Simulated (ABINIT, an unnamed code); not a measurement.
# Quasiparticle gap of BN (P6_3mc) in ABINIT, part 3 of 3

How does a plane-wave GW calculation on BN (P6_3mc) run from the first input to the gap?

ABINIT 10.8.3.22 (patched build); PBEsol and many-body steps on it, plane waves. Known limits of the many-body steps: not at the basis limit; coarse k mesh.

So far. Step 3 (Bands along the symmetry lines): The gap is 5.041 eV, as in the run before at this level. Step 4 (Empty states on the mesh, 3×3×2 mesh, 49 bands): On this mesh the gap is 5.041 eV.

The database entry behind the starting cell has ideal inner coordinates that were not refined, so it need not match the best structure at ambient conditions.

## (5) Screening, 3×3×2 mesh, 45 bands, screening to 176.9 eV

The RPA dielectric matrix is built and inverted for each q.

This step: RPA screening on PBEsol, plane waves, norm-conserving pseudopotentials.

Input file run.abi:

```
acell 3*1.0 Angstrom
rprim 
  2.536000000002 -0.000000000000 0.000000000000
  -1.268000000000 2.196240423999 0.000000000000
  0.000000000000 0.000000000000 4.199000000000
ntypat 2
znucl 5 7
natom 4
typat 1 1 2 2
xred 
  0.666666666667 0.333333333333 0.000000000000
  0.333333333333 0.666666666667 0.500000000000
  0.666666666667 0.333333333333 0.375000000000
  0.333333333333 0.666666666667 0.875000000000
pp_dirpath "pseudos"
pseudos "B.upf, N.upf"
ecut 36
ngkpt 3 3 2
nshiftk 1
shiftk 0 0 0
kptopt 1
chksymbreak 0
istwfk *1
occopt 1
irdwfk 1
optdriver 3
nband 45
ecuteps 6.5
inclvkb 2
awtr 1
symchi 1
indata_prefix "in"
outdata_prefix "out"
tmpdata_prefix "tmp"
```

Command:

```bash
$ abinit run.abi > log
```

Numbers of over 12 decimals in the logs are rounded to 6 here.

Log:

```text
.Version 10.8.3.22 of ABINIT. v10.8.2 released Aug 2026.

 Symmetries : space group P6_3 m c (#186); Bravais hP (primitive hexag.)
[... echo of the input left out ...]
== DATASET  1 ==================================================================
-   mpi_nproc: 1, omp_nthreads: -1 (-1 if OMP is not activated)

--- !DatasetInfo
iteration_state: {dtset: 1, }
dimensions: {natom: 4, nkpt: 6, mband: 45, nsppol: 1, nspinor: 1, nspden: 1, mpw: 1677, }
cutoff_energies: {ecut:  36.0, pawecutdg:  -1.0, }
electrons: {nelect:   1.60000000E+01, charge:   0.00000000E+00, occopt:   1.00000000E+00, tsmear:   1.00000000E-02, }

 SCREENING: Calculation of the susceptibility and dielectric matrices

 Based on a program developped by R.W. Godby, V. Olevano, G. Onida, and L. Reining.
 Incorporated in ABINIT by V. Olevano, G.-M. Rignanese, and M. Torrent.
.Using double precision arithmetic ; gwpc =  8

[... cell and pseudopotentials left out ...]
--------------------------------------------------------------------------------

 ==== K-mesh for the wavefunctions ====
 Number of points in the irreducible wedge :     6
[... list of points left out ...]
 Together with 12 symmetry operations and time-reversal symmetry
 yields    18 points in the full Brillouin Zone.

 ==== Q-mesh for the screening function ====
 Number of points in the irreducible wedge :     6
[... list of points left out ...]
 Together with 12 symmetry operations and time-reversal symmetry
 yields    18 points in the full Brillouin Zone.

 setmesh: FFT mesh size selected  =    15x   15x   32
          total number of points  =         7200

 vcoul_init : cutoff-mode = AUXILIARY_FUNCTION
 q-points for optical limit:   1
     1)      0.000010    0.000020    0.000030

- screening: taking advantage of time-reversal symmetry
- Maximum band index for partially occupied states nbvw = 8
- Remaining bands to be divided among processors   nbcw = 37
- Number of bands treated by each node ~37

 Number of electrons calculated from density =   16.0000; Expected =   16.0000
 average of density, n =  0.101379
 r_s =    1.3304
 omega_plasma =   30.7135 [eV]

 calculating chi0 at frequencies [eV] :
  1    0.000000E+00    0.000000E+00
  2    0.000000E+00    3.071353E+01

--------------------------------------------------------------------------------
  q-point number  1        q = ( 0.000000, 0.000000, 0.000000) [r.l.u.]
--------------------------------------------------------------------------------
[... chi0 elements left out ...]
 For q-point:  0.000010 0.000020 0.000030
  dielectric constant =   5.1082
  dielectric constant without local fields =   5.5150

  Average fulfillment of the sum rule on Im[epsilon] for q-point    1 :     63.12  [%]
[... wings left out ...]
  q-point number  2        q = ( 0.333333, 0.000000, 0.000000) [r.l.u.]
--------------------------------------------------------------------------------
[... chi0 elements left out ...]
  Average fulfillment of the sum rule on Im[epsilon] for q-point    2 :     72.82  [%]

 [... 4 further q-points ...]
```

Numbers from this step:

* ε∞ with local fields, on this mesh, along the program's q direction: 5.108
* the same without local fields: 5.515
* plasma frequency: 30.71 eV
* plane waves in the screening matrix: 135

Local fields lower ε∞ by 7 %. On a Γ-centred mesh this coarse the value itself is usually too large, while a short band sum pulls it down.

## (6) Self-energy, 3×3×2 mesh, 45 bands, screening to 176.9 eV

The self-energy is evaluated for the states that the input lists, and the levels follow from it, in one-shot runs by the linearised quasiparticle equation.

This step: G0W0 on PBEsol, plane waves, norm-conserving pseudopotentials.

run.abi: that of step 5 with these lines changed.

```diff
@@ -25,8 +25,17 @@
 irdwfk 1
-optdriver 3
+optdriver 4
 nband 45
+gwcalctyp 0
+ecutsigx 36
+symsigma 1
+nkptgw 2
+kptgw 
+  0.0000000000 0.0000000000 0.0000000000
+  0.3333333333 0.3333333333 0.0000000000
+bdgw 
+  7 10
+  7 11
 ecuteps 6.5
-inclvkb 2
-awtr 1
-symchi 1
+irdscr 1
+ppmodel 1
 indata_prefix "in"
```

Command:

```bash
$ abinit run.abi > log
```

Log:

```text
.Version 10.8.3.22 of ABINIT. v10.8.2 released Aug 2026.

 Symmetries : space group P6_3 m c (#186); Bravais hP (primitive hexag.)
[... echo of the input left out ...]
== DATASET  1 ==================================================================
-   mpi_nproc: 1, omp_nthreads: -1 (-1 if OMP is not activated)

--- !DatasetInfo
iteration_state: {dtset: 1, }
dimensions: {natom: 4, nkpt: 6, mband: 45, nsppol: 1, nspinor: 1, nspden: 1, mpw: 1677, }
cutoff_energies: {ecut:  36.0, pawecutdg:  -1.0, }
electrons: {nelect:   1.60000000E+01, charge:   0.00000000E+00, occopt:   1.00000000E+00, tsmear:   1.00000000E-02, }

 SIGMA: Calculation of the GW corrections

 Based on a program developped by R.W. Godby, V. Olevano, G. Onida, and L. Reining.
 Incorporated in ABINIT by V. Olevano, G.-M. Rignanese, and M. Torrent.
.Using double precision arithmetic ; gwpc =  8

[... cell and pseudopotentials left out ...]
--------------------------------------------------------------------------------

 ==== K-mesh for the wavefunctions ====
 Number of points in the irreducible wedge :     6
[... list of points left out ...]
 Together with 12 symmetry operations and time-reversal symmetry
 yields    18 points in the full Brillouin Zone.

 ==== Q-mesh for screening function ====
 Number of points in the irreducible wedge :     6
[... list of points left out ...]
 Together with 12 symmetry operations and time-reversal symmetry
 yields    18 points in the full Brillouin Zone.

 vcoul_init : cutoff-mode = AUXILIARY_FUNCTION
 q-points for optical limit:   1
     1)      0.000010    0.000020    0.000030
 setmesh: FFT mesh size selected  =    27x   27x   48
          total number of points  =        34992

 Number of electrons calculated from density =   16.0000; Expected =   16.0000
 average of density, n =  0.101379
 r_s =    1.3304
 omega_plasma =   30.7135 [eV]

 === KS Band Gaps ===
  >>>> For spin  1
   Minimum direct gap =   8.4459 [eV], located at k-point      :   0.0000  0.0000  0.0000
   Fundamental gap    =   5.0411 [eV], Top of valence bands at :   0.0000  0.0000  0.0000
                                       Bottom of conduction at :   0.3333  0.3333  0.0000
 SIGMA fundamental parameters:
 PLASMON POLE MODEL  1
 number of plane-waves for SigmaX                 1677
 number of plane-waves for SigmaC and W            135
 number of plane-waves for wavefunctions          1677
 number of bands                                    45
 number of independent spin polarizations            1
 number of spinorial components                      1
 number of k-points in IBZ                           6
 number of q-points in IBZ                           6
 number of symmetry operations                      12
 number of k-points in BZ                           18
 number of q-points in BZ                           18
 number of frequencies for dSigma/dE                 9
 frequency step for dSigma/dE [eV]                0.25
 number of omega for Sigma on real axis              0
 max omega for Sigma on real axis  [eV]           0.00
 zcut for avoiding poles [eV]                     0.10

 EPSILON^-1 parameters (SCR file):
 dimension of the eps^-1 matrix on file            135
 dimension of the eps^-1 matrix used               135
 number of plane-waves for wavefunctions          1677
 number of bands                                    45
 number of q-points in IBZ                           6
 number of frequencies                               2
 number of real frequencies                          1
 number of imag frequencies                          1

 matrix elements of self-energy operator (all in [eV])

 Perturbative Calculation

--- !SelfEnergy_ee
iteration_state: {dtset: 1, }
kpoint     : [   0.000,    0.000,    0.000, ]
spin       : 1
KS_gap     :    8.446
QP_gap     :   10.451
Delta_QP_KS:    2.005
data: !SigmaeeData |
     Band     E0 <VxcDFT>   SigX SigC(E0)      Z dSigC/dE  Sig(E)    E-E0       E
        7   8.522 -18.525 -22.211   3.404   0.831  -0.204 -18.759  -0.234   8.288
        8   8.522 -18.525 -22.211   3.404   0.831  -0.204 -18.759  -0.234   8.288
        9  16.968 -13.576  -6.745  -4.742   0.848  -0.180 -11.805   1.771  18.739
       10  16.968 -13.576  -6.745  -4.742   0.848  -0.180 -11.805   1.771  18.739

--- !SelfEnergy_ee
iteration_state: {dtset: 1, }
kpoint     : [   0.333,    0.333,    0.000, ]
spin       : 1
KS_gap     :   10.530
QP_gap     :   12.623
Delta_QP_KS:    2.093
data: !SigmaeeData |
     Band     E0 <VxcDFT>   SigX SigC(E0)      Z dSigC/dE  Sig(E)    E-E0       E
        7   3.033 -16.107 -21.018   3.972   0.822  -0.217 -16.878  -0.771   2.263
        8   3.033 -16.108 -21.018   3.972   0.822  -0.217 -16.878  -0.771   2.263
        9  13.563 -12.056  -6.379  -4.142   0.861  -0.161 -10.734   1.322  14.885
       10  22.069 -15.753  -7.525  -5.657   0.822  -0.217 -13.640   2.112  24.181
       11  22.069 -15.753  -7.525  -5.657   0.822  -0.217 -13.641   2.113  24.182

== END DATASET(S) ==============================================================
================================================================================

 -outvars: echo values of variables after computation  --------
           etotal      0.0000000000E+00
            nband          45
             nkpt           6
          spgroup         186
 [... the other variables as echoed above ...]

 Calculation completed.
```

Numbers from this step:

```
G0W0 gap on the points computed              : 6.597 eV
starting gap on the mesh                     : 5.041 eV
k of the valence top                         : 0, 0, 0
k of the conduction bottom                   : 0.3333, 0.3333, 0
Z at the valence top                         : 0.831
Z at the conduction bottom                   : 0.861
least direct G0W0 gap on the computed points : 10.45 eV
```

The gap on the mesh goes from 5.04 eV to 6.60 eV, a correction of +1.56 eV.

Limits: finite bands, cutoff and mesh; coarse k mesh. v1 is the top filled band, c1 the lowest empty one. The levels before and after the correction (eV, zero at the valence-band top of each column):

```csv
,conduction bottom,valence top
Kohn-Sham,5.04,0.00
G0W0,6.60,0.00
```

```csv
,level,energy (eV)
Kohn-Sham,Γ v2-v1,0.000
Kohn-Sham,Γ c1-c2,8.446
Kohn-Sham,(0.333 0.333 0) v2-v1,-5.489
Kohn-Sham,(0.333 0.333 0) c1,5.041
Kohn-Sham,(0.333 0.333 0) c2-c3,13.547
G0W0,Γ v2-v1,0.000
G0W0,Γ c1-c2,10.451
G0W0,(0.333 0.333 0) v2-v1,-6.025
G0W0,(0.333 0.333 0) c1,6.597
G0W0,(0.333 0.333 0) c2-c3,15.893
```

## (8) What came out

- PBEsol gap: 5.04 eV, indirect
- G0W0 gap on the mesh: 6.60 eV
- GW settings: 3×3×2 mesh, 45 bands, screening to 176.9 eV, Godby-Needs plasmon pole
- known limits: not at the basis limit; coarse k mesh

G0W0 moves the gap on the mesh from 5.04 eV to 6.60 eV (+1.56 eV), with Z of 0.83 and 0.86 at the edges. Local fields lower the RPA ε∞ on this mesh from 5.51 to 5.11; a Γ-centred mesh this coarse tends to raise both, most where the direct gap is narrow, while a short band sum lowers them. Only 2 of the mesh's irreducible points were corrected, so a valley elsewhere could overtake. Bands and cutoff are finite, so the gap is not at the basis limit. The miss can reach some tenths of an eV and take either sign; the mesh is an error of its own. In the G0W0 run levels were corrected at 2 k points alone, so a gap called «on the mesh» is the least over those, and an edge elsewhere would be missed. The 3×3×2 mesh is coarse for this cell, which bears on the long-range parts of exchange and screening.

[Paths, hosts, dates, memory and timing lines, banners, echoed tables and standing remarks are left out of the program output.]

[Logs are printed without paths, hosts, clocks, repeated set-up lines and the standing remarks that a program may print on its own settings, such as how far it seeks lower states.]

[Runs of the session that timed out or met a known fault of the program may be left out.]

[Hosts, paths, dates, database ids (printed as entryN), source tags and the programs' standing remarks are cut or masked in the printed files.]

[G0W0 gaps are taken among the corrected bands and points alone; a level outside them can change the order at an edge.]

[Where the unnamed code stands beside ABINIT at settings called matched, ABINIT's density can come from a denser mesh and the files from another edition; pairs whose starting gaps differed by over 0.03 eV were left out, so agreement reads better than it is.]
